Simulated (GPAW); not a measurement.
Consider MnH2O2 (Cm).

```xyz
5
Lattice="2.8706 -1.6586 0.0000 2.8706 1.6586 0.0000 -0.0087 0.0000 4.6265" Properties=species:S:1:pos:R:3 pbc="T T T"
Mn    5.2409    0.0000    0.1030
O     1.4021    0.0000    3.6560
O     3.3234    0.0000    1.1745
H     1.3977    0.0000    2.6886
H     3.3183    0.0000    2.1416
```

Absorber: atom 3, with 1 H at 0.97 Å and 3 Mn at 2.19 Å (distorted tetrahedral, site symmetry m). Method: GPAW, LDA + U (Mn 5 eV), full core hole (charged cell), 15-atom cell with 5.7 Å between holes, 3×3×3 k points, dipole transitions, Gaussian full width 0.9 eV up to 4 eV, rising linearly to 3.5 eV at 25 eV.

Q: Predict the near-edge structure at the O K edge.

Main maxima up to 24 eV above the zero (height): 3.6 eV (2.25), 5.3 eV (2.84), 13.1 eV (0.72) and 21.5 eV (1.04). A K edge sees empty p states; the first features are O p mixed into the empty d states of the Mn neighbours, and the broad ones above probably into the cations' higher empty bands. The total-energy difference plus the lowest empty eigenvalue puts the zero at 526.46 eV. The functional and the charged cell's background leave an error in such absolute values: in the free atom LDA prices this hole 4.1 eV below PBE (computed apart), and PBE is itself good to a few eV.

The O K spectrum (energy from the lowest empty level; intensity scaled to a mean of 1 over the first 20 eV; polarised curves are means over the symmetry-equivalent atoms):

```
E (eV)  isotropic  ε ∥ x  ε ∥ z
  -2.0       0.00   0.00   0.00
  -1.0       0.00   0.00   0.00
   0.0       0.01   0.00   0.04
   1.0       0.23   0.06   0.56
   2.0       0.88   0.13   2.37
   3.0       1.23   1.03   1.61
   4.0       1.84   1.56   2.40
   5.0       2.61   1.66   4.49
   6.0       2.18   1.78   2.98
   7.0       1.61   1.50   1.85
   8.0       1.23   1.11   1.47
   9.0       0.88   0.73   1.20
  10.0       0.79   0.60   1.17
  11.0       0.69   0.57   0.94
  12.0       0.63   0.70   0.48
  13.0       0.72   0.93   0.29
  14.0       0.61   0.77   0.29
  15.0       0.48   0.52   0.40
  16.0       0.50   0.43   0.66
  17.0       0.64   0.45   1.00
  18.0       0.77   0.49   1.31
  19.0       0.86   0.54   1.49
  20.0       0.96   0.68   1.50
  21.0       1.03   0.89   1.30
  22.0       1.03   1.05   0.97
  23.0       0.97   1.12   0.66
  24.0       0.89   1.11   0.47
  25.0       0.85   1.07   0.40
  26.0       0.83   1.03   0.44
  27.0       0.81   0.95   0.55
  28.0       0.76   0.81   0.65
  29.0       0.69   0.68   0.70
  30.0       0.65   0.62   0.73
  31.0       0.68   0.62   0.79
  32.0       0.73   0.65   0.89
```

The hole lies in one spin channel, while the script sums the empty states of both and takes the lower zero; where the two channels are split, this blurs and shifts the curve. The crystal has 2 inequivalent O sites and not all are shown here, while a measurement adds them all. The spins start ferromagnetically in a simple order, which needn't be the measured one; gap and edge can depend on it. The holes are only 5.7 Å apart, so the shape is probably not converged with cell size; no larger cell was run here. The mesh is coarse (0.45 Å⁻¹ between points), so small maxima may be mesh ripples. The structure is a computed Materials Project entry and may be a hypothetical form.

Run times and hardware (GPAW, LDA+U, spin-polarised, MnH2O2, cutoff 500 eV), all on 4 MPI ranks of Intel Xeon Platinum 8488C (Sapphire Rapids), shared host:

| run | atoms | k-mesh | spectrum's k-mesh | empty bands | core hole | wall time |
| --- | --- | --- | --- | --- | --- | --- |
| SCF | 5 | 9×9×6 | – | – | – | 32 s |
| core-level spectrum | 15 | 3×3×3 | 3×3×3 | 97 | FCH | 83 s |

[Banner, clock and machine lines of the logs are left out without a mark of their own.]

[Logs are printed without paths, hosts, clocks, repeated set-up lines and the standing remarks that a program may print on its own settings, such as how far it seeks lower states.]

[Hosts, paths, dates, database ids (printed as entryN), source tags and the programs' standing remarks are cut or masked in the printed files.]

[Lists of maxima count a maximum above −3 eV only where it reaches 4 % of the highest in the window and stands out from its surroundings by 2 % of it (1.5 % where it reaches 55 %); shoulders and weaker maxima are passed over, and of the rest the first, up to two pre-edge ones and the few strongest are named.]
